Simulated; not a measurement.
# Charge state 0 of Ni_Mg in MgH2 (P4_2/mnm), part 2 of 2

How does the lattice of MgH2 (P4_2/mnm) respond to Ni_Mg at charge 0, and which states lie at the filling edge? The model is a cell of 72 host atoms with 1 Mg taken out and 1 Ni put in.

Plane-wave PAW DFT, PBEsol; relaxation and single points of a defect supercell.

So far: Starting point; Relaxation, PBEsol.

### 2. Relaxation, PBEsol (continued)

Level of this step: plane-wave PAW DFT, PBEsol; relaxation of all atoms of a defect supercell.

Relaxation path:

```tsv
step	energy less that of the first step (eV)	largest force component (eV/Å)
1	0.0000	1.0002
2	-1.2969	0.5807
3	-1.5881	0.2656
4	-1.6423	0.0826
5	-1.6515	0.0723
6	-1.6668	0.1749
7	-1.6857	0.2308
8	-1.5397	0.7401
9	-1.7398	0.0969
10	-1.7498	0.0375
11	-1.7524	0.0101
```

Relaxation step 8 was tried and not accepted.

The atoms that moved most (Å, from the sites as typed, ahead of the random displacement, the mean shift of all atoms taken out):

```tsv
atom	dx	dy	dz	length
H28	0.111	-0.099	0.380	0.408
H54	-0.111	0.100	-0.379	0.408
H15	0.248	0.268	-0.002	0.365
H71	-0.246	-0.267	0.001	0.363
Mg56	-0.099	0.098	-0.068	0.155
Mg62	0.097	-0.096	0.068	0.153
H69	-0.097	-0.089	0.001	0.132
H51	0.102	-0.081	-0.009	0.131
```

The largest force component ends at 0.0101 eV/Å, within the tolerance of 0.02 eV/Å. The energy fell by 1.75 eV, counted from the randomly displaced start.

Neighbours of Ni68 at the end:

```tsv
atom	distance (Å)
H15	1.564
H71	1.564
H54	1.565
H28	1.566
H48	1.908
H34	1.909
Mg62	2.943
Mg56	2.943
```

### 3. Single point

Defect states can disperse in a cell of this size, so the energy is taken again at a 2×2×2 shifted mesh, on the relaxed structure. This run also reports how far each state near the gap is spread.

The sampling is now a 2×2×2 shifted mesh.

The input, q0.point/input.yaml:

```yaml
crystal:
  checkpoint: "../q0.relax.run"
  host: checkpoint
basis:
  ecutwfc: 420
  xc_grid: 2
hamiltonian:
  xc: pbesol
kpoints:
  mp_grid: { grid: [2, 2, 2], shift: [0.5, 0.5, 0.5] }
scf:
  occupations: { method: fermi_dirac, width: 0.01 }
  max_iter: 80
output:
  forces: true
  eigenvalues: true
  charged_corrections:
    epsilon: [4.16, 4.16, 4.21]
    static_epsilon: [11.89, 11.89, 8.5]
    defect_position: [0.5, 0.5, 0.666667]
  eigenstates: { localisation: true }
  populations: true
  band_densities: [{ bands: [v1, v1] }, { bands: [c1, c1] }]
  write_density: true
  write_potential: true
  volumetric_format: npy
checkpoint:
  read: "../q0.relax.run"
  write: "../q0.point.run"
  compress: false
  write_wavefunctions: false
  write_every: 100000
```

Launch:

```sh
$ dft run input.yaml --threads 4 --pin off --max-ram 7536MiB --backend cpu --events-out ev --progress --plain --runs-dir out
```

Numbers of over 12 decimals in the logs are rounded to 6 here.

The log of the run:

```text
[...]
crystal.checkpoint: the structure is that of <dir>, a `relax` run, at its step 11: its result, under pbesol at a charge of 0 e; 72 atoms read, 0 with a starting moment; crystal.structure_sha256 for this input is
[...]
Crystal: 72 atoms, lattice volume = 723.489 Å³
Basis set: ecut = 420 eV, 14111 PW (Γ), exchange–correlation on 120×120×128 points (8 copies of the dense FFT grid, shifted against one another)
Bands: 220, of which v1, the nominal top of the filled ones, is band 148 counted from 1 (147 counted from 0)
Symmetry: 1 space group operations
[...]
k-points: 4 of 8 (time reversal used)
[...]
Stability of the state it starts from, as read at its close in the unpolarized treatment: not read negative (Ritz values of 1 − χ₀K, real part plus size of imaginary part, from 1.1 to 1.4, by its mixing steps under no symmetry)
[...]
iter 1 solved again at ethr=1.82e-6 eV; its pass at ethr=3.10e-3 eV (dr2=5.38e-3 eV) is discarded
[...]
SCF iter   7: F=-50544.354155 eV  HF=-50544.354155 eV  |F-HF|=2.21e-9  |Δ(HF+E_count)|=   2.24e-8  Δρ=1.37e-6  dr2=6.98e-9  ethr=3.38e-11  ⟨swp⟩=19.5  Hψ=6687  notcnv=0
SCF 1 converged in 7 iterations: F = -50544.354155 eV  dr2 = 6.98e-9
[...]
SCF converged after 7 iterations
Free energy (F): -50544.354155 eV
[...]
Internal energy: -50544.354153 eV  (E = F + TS)
E sigma→0 (E₀):  -50544.354154 eV
Entropy (-TS):   -0.000002 eV (-0.000 meV/atom)
Fermi energy:    4.445659 eV
[...]
--- Forces (eV/Å), atoms counted from 1 ---
  atom   1  Mg    -0.00286241    -0.00293287     0.00521921
  atom   2  Mg     0.00329064    -0.00052746     0.01053737
  [... 10 atoms left out ...]
  atom  13  Mg     0.00076759     0.00566606     0.00414145
  [... 1 atom left out ...]
  atom  15  H      0.00468868    -0.00556603    -0.00072654
  [... 12 atoms left out ...]
  atom  28  H     -0.00289097     0.00297136    -0.00166195
  [... 5 atoms left out ...]
  atom  34  H     -0.00498978    -0.00379988    -0.01460680
  [... 13 atoms left out ...]
  atom  48  H      0.00146765     0.00193422     0.01329524
  [... 5 atoms left out ...]
  atom  54  H      0.00528429    -0.00265265     0.00203402
  [... 1 atom left out ...]
  atom  56  Mg     0.01352657    -0.00335205     0.00211898
  [... 5 atoms left out ...]
  atom  62  Mg    -0.01001224     0.00019119    -0.00119087
  [... 5 atoms left out ...]
  atom  68  Ni    -0.00227604    -0.00061908    -0.00230371
  [... 2 atoms left out ...]
  atom  71  H     -0.00546421     0.00579122     0.00256552
  [... 1 atom left out ...]
  max |Σ_I F_I| component: 1.90e-6 eV/Å
--- Band table (eV) ---
[...]
[... further k-points left out ...]
--- Löwdin populations: 72 sites ---
  site symbol       q [e]
     0     Mg      8.5631
     1     Mg      8.5624
  [... 10 atoms left out ...]
    12     Mg      8.5732
  [... 1 atom left out ...]
    14      H      1.4278
  [... 12 atoms left out ...]
    27      H      1.4338
  [... 5 atoms left out ...]
    33      H      1.6010
  [... 13 atoms left out ...]
    47      H      1.6010
  [... 5 atoms left out ...]
    53      H      1.4337
  [... 1 atom left out ...]
    55     Mg      8.5682
  [... 5 atoms left out ...]
    61     Mg      8.5682
  [... 5 atoms left out ...]
    67     Ni     17.4977
  [... 2 atoms left out ...]
    70      H      1.4287
  [... 1 atom left out ...]
  spilling = 0.007681 (of n_electrons = 296.000000)
--- Band densities, each state counted as filled ---
  window                                       electrons  max residual (eV)  cut levels
  bands: [v1, v1]                               2.000000            2.6e-10           0
  bands: [c1, c1]                               2.000000             3.7e-5           0
```

The job ended after 85 s (4 threads of Arm Neoverse N1, shared host; peak memory 2.9 GiB).

In the SCF lines HF is the Harris–Foulkes energy and dr2 the Hartree energy of the density residual, in eV; the loop may stop once dr2 is under the threshold and the program's other checks hold. Hψ counts applications of the Hamiltonian.

Under PBEsol at a 2×2×2 shifted mesh the largest force component on this structure is 0.02 eV/Å.

States next to the filling edge at the first k-point, on the run's own zero (eigenstates.tsv). The participation number counts the atoms that a state is spread over, of 72; bands count from 0.

```tsv
spin	band	energy (eV)	occupation	participation	largest share on	share
both	142	1.793	2.00	22.8	H42	0.12
both	143	1.954	2.00	17.6	Ni68	0.21
both	144	1.996	2.00	2.9	Ni68	0.58
both	145	2.642	2.00	1.5	Ni68	0.82
both	146	2.682	2.00	1.4	Ni68	0.85
both	147	4.323	2.00	3.2	Ni68	0.54
both	148	4.564	0.00	7.2	Ni68	0.33
both	149	5.823	0.00	67.1	Mg37	0.02
both	150	6.446	0.00	69.5	Mg14	0.02
both	151	6.520	0.00	64.4	H64	0.02
both	152	6.542	0.00	54.2	Mg38	0.03
```

Under PBEsol at the first k-point of a 2×2×2 shifted mesh, the highest filled state is spread over 3 of 72 atoms, and the lowest empty one, 0.24 eV above it, is spread over 7 of 72 atoms.

Löwdin populations of the atoms near the centre, and their excess over far atoms of the same element, which can also hold differences between inequivalent host sites (the log counts sites from 0):

```tsv
atom	distance from the centre (Å)	electrons	excess
Ni68	0.01	17.498	-
H15	1.56	1.428	-0.246
H28	1.57	1.434	-0.240
H54	1.57	1.434	-0.240
H71	1.57	1.429	-0.245
H48	1.91	1.601	-0.072
H34	1.91	1.601	-0.072
Mg62	2.94	8.568	0.004
```

Smooth density of the highest filled band in the ab plane at fractional z = 0.667, through the centre, with atoms of Mg and H and Ni within 0.45 Å of it.

Values in Å⁻³, 13 rows by 16 columns, each cell a mean:
```
0.0 0.0 0.0 0.0 0.0 0.0 0.0 0.0 0.0 0.0 0.0 0.0 0.0 0.0 0.0 0.0
0.0 0.0 0.0 0.0 0.0 0.0 0.0 0.0 0.0 0.0 0.0 0.0 0.0 0.0 0.0 0.0
0.0 0.0 0.0 0.0 0.0 0.0 0.0 0.0 0.0 0.0 0.0 0.0 0.0 0.0 0.0 0.0
0.0 0.0 0.0 0.0 0.0 0.0 0.0 0.0 0.0 0.0 0.0 0.0 0.0 0.0 0.0 0.0
0.0 0.0 0.0 0.0 0.0 0.0 0.0 0.0 0.0 0.0 0.0 0.0 0.0 0.0 0.0 0.0
0.0 0.0 0.0 0.0 0.0 0.0 0.0 0.2 0.3 0.0 0.0 0.0 0.0 0.0 0.0 0.0
0.0 0.0 0.0 0.0 0.0 0.0 0.0 0.8 1.6 0.0 0.0 0.0 0.0 0.0 0.0 0.0
0.0 0.0 0.0 0.0 0.0 0.0 0.0 0.0 0.0 0.0 0.0 0.0 0.0 0.0 0.0 0.0
0.0 0.0 0.0 0.0 0.0 0.0 0.0 0.0 0.0 0.0 0.0 0.0 0.0 0.0 0.0 0.0
0.0 0.0 0.0 0.0 0.0 0.0 0.0 0.0 0.0 0.0 0.0 0.0 0.0 0.0 0.0 0.0
0.0 0.0 0.0 0.0 0.0 0.0 0.0 0.0 0.0 0.0 0.0 0.0 0.0 0.0 0.0 0.0
0.0 0.0 0.0 0.0 0.0 0.0 0.0 0.0 0.0 0.0 0.0 0.0 0.0 0.0 0.0 0.0
0.0 0.0 0.0 0.0 0.0 0.0 0.0 0.0 0.0 0.0 0.0 0.0 0.0 0.0 0.0 0.0
```
Columns run along a (9.0 Å), rows up along b (9.0 Å). Atoms in or near the plane, at fractional coordinates: Mg at (0.00, 0.00), H at (0.38, 0.38), H at (0.16, 0.16), Mg at (0.00, 0.50), H at (0.34, 0.86), H at (0.14, 0.66), Mg at (0.50, 0.00), H at (0.86, 0.34), H at (0.66, 0.14), Ni at (0.50, 0.50), H at (0.84, 0.84), H at (0.63, 0.62).

Smooth density of the lowest empty band in the ab plane at fractional z = 0.667, through the centre, with atoms of Mg and H and Ni within 0.45 Å of it.

Ten steps, logarithmic in the rise over the least value, from '_' (0.0 Å⁻³) to '@' (1.7 Å⁻³), each cell a mean:
```
__________________________________________________
__________________________________________________
__________________________________________....____
________________________________________......____
________________________________....______________
______________________________........____________
____________________________..::::::::..__________
____________________________..------::..__________
______________________________--==--::..__________
__________________________--....::::....__________
______________________==**%%++____..______________
____________________..**@@@@++____________________
____________________--%%@@##::____________________
____________..........++==::..____________________
__________....::--==..____________________________
__________..::----==::____________________________
__________..::::----::____________________________
____________..::::::..____________________________
______________......______________________________
______....________________________________________
____......________________________________________
______..__________________________________________
__________________________________________________
__________________________________________________
```
Columns run along a (9.0 Å), rows up along b (9.0 Å). Atoms in or near the plane, at fractional coordinates: Mg at (0.00, 0.00), H at (0.38, 0.38), H at (0.16, 0.16), Mg at (0.00, 0.50), H at (0.34, 0.86), H at (0.14, 0.66), Mg at (0.50, 0.00), H at (0.86, 0.34), H at (0.66, 0.14), Ni at (0.50, 0.50), H at (0.84, 0.84), H at (0.63, 0.62).

Electrostatic potential energy in the ab plane at fractional z = 0.667, through the centre, with atoms of Mg and H and Ni within 0.45 Å of it. With pseudopotentials it is smooth inside the atoms' cores, unlike the true potential.

Ten even steps from '0' (-54 eV) to '9' (8 eV), each cell a mean:
```
0278999999730058999999850
5689999999875578999999876
8899999846988899999987898
9999999835999999999943899
9999999989999999999976899
9999999999999999999999999
9998899999999999999999999
9983599999999998899999999
9985699999999983489999999
7889999999986675699999987
1479999999731158999999863
0168999999610028999999850
0278999999610048999999851
5689999997753479999999875
8899999972588899999997888
9999999985799999999982499
9999999999999999999986799
9999999999999999999999999
9999899999999999999999999
9996279999999998679999999
9997489999999998359999999
7889999999887788789999987
1479999999841268999999862
0168999999710048999999840
```
Columns run along a (9.0 Å; values clipped at the 3rd and 97th percentile), rows up along b (9.0 Å). Atoms in or near the plane, at fractional coordinates: Mg at (0.00, 0.00), H at (0.38, 0.38), H at (0.16, 0.16), Mg at (0.00, 0.50), H at (0.34, 0.86), H at (0.14, 0.66), Mg at (0.50, 0.00), H at (0.86, 0.34), H at (0.66, 0.14), Ni at (0.50, 0.50), H at (0.84, 0.84), H at (0.63, 0.62).

From the caveats of place-levels on the PBEsol run of this state at a 2×2×2 shifted mesh, each cut to its opening words:

- charge 0: its displacements don't fall off away from the defect: farther atoms stand 0.029 Å off the host's places

### 4. Outcome

| Property | Result |
| --- | --- |
| charge | 0 |
| total moment | none, the run has no spin polarisation |
| energy over the lowest state of this charge, uncorrected | 0.35 eV |
| energy gained in the first finished relaxation of this state as set up | 1.75 eV, from the randomly displaced start |
| largest displacement from the ideal sites | 0.41 Å |
| neighbours of Ni68 | H 1.56, H 1.56, H 1.57, H 1.57, H 1.91, H 1.91 Å |
| move of Ni68 off its site | 0.00 Å |
| highest filled state at the first k-point | spread over 3 of 72 atoms |
| lowest empty state at the first k-point | 0.24 eV above it, spread over 7 of 72 atoms |

At charge 0 the cell relaxes by 1.75 eV from its start (a figure that depends in part on that start) in its first finished relaxation; after the last one (PBEsol) atoms stand up to 0.41 Å from the ideal sites; at the first k-point the highest filled state is spread over 3 of 72 atoms and the lowest empty one lies 0.24 eV above it. place-levels (PBEsol) holds charge 0 at 2 μB (lowest) and 0 μB (0.35 eV over the lowest), and puts (+1/0) at 1.72 eV and (0/−1) at 2.78 eV above the valence top, with a gap of 3.47 eV. Another run of this charge, with another spin or start, lies 0.35 eV lower under PBEsol at a 2×2×2 shifted mesh, so this is not the ground state. The energy fell by 1.752 eV from the randomly displaced start; against the sites as typed, H28 ends farthest off, by 0.41 Å, once the mean shift is taken out. What this leaves open: the images are only 9.0 Å apart; PBEsol makes the gap too small and tends to spread out bound carriers.

[Logs are printed without paths, hosts, clocks, repeated set-up lines and the standing remarks that a program may print on its own settings, such as how far it seeks lower states.]

[Hosts, paths, dates, database ids (printed as entryN), source tags and the programs' standing remarks are cut or masked in the printed files.]

[A defect's name tells the site on which it was built; relaxed atoms can leave that site.]

[For some hosts the program warned that the k-mesh of the response run may be too coarse for force constants and the static dielectric constant; such warnings are not shown here.]
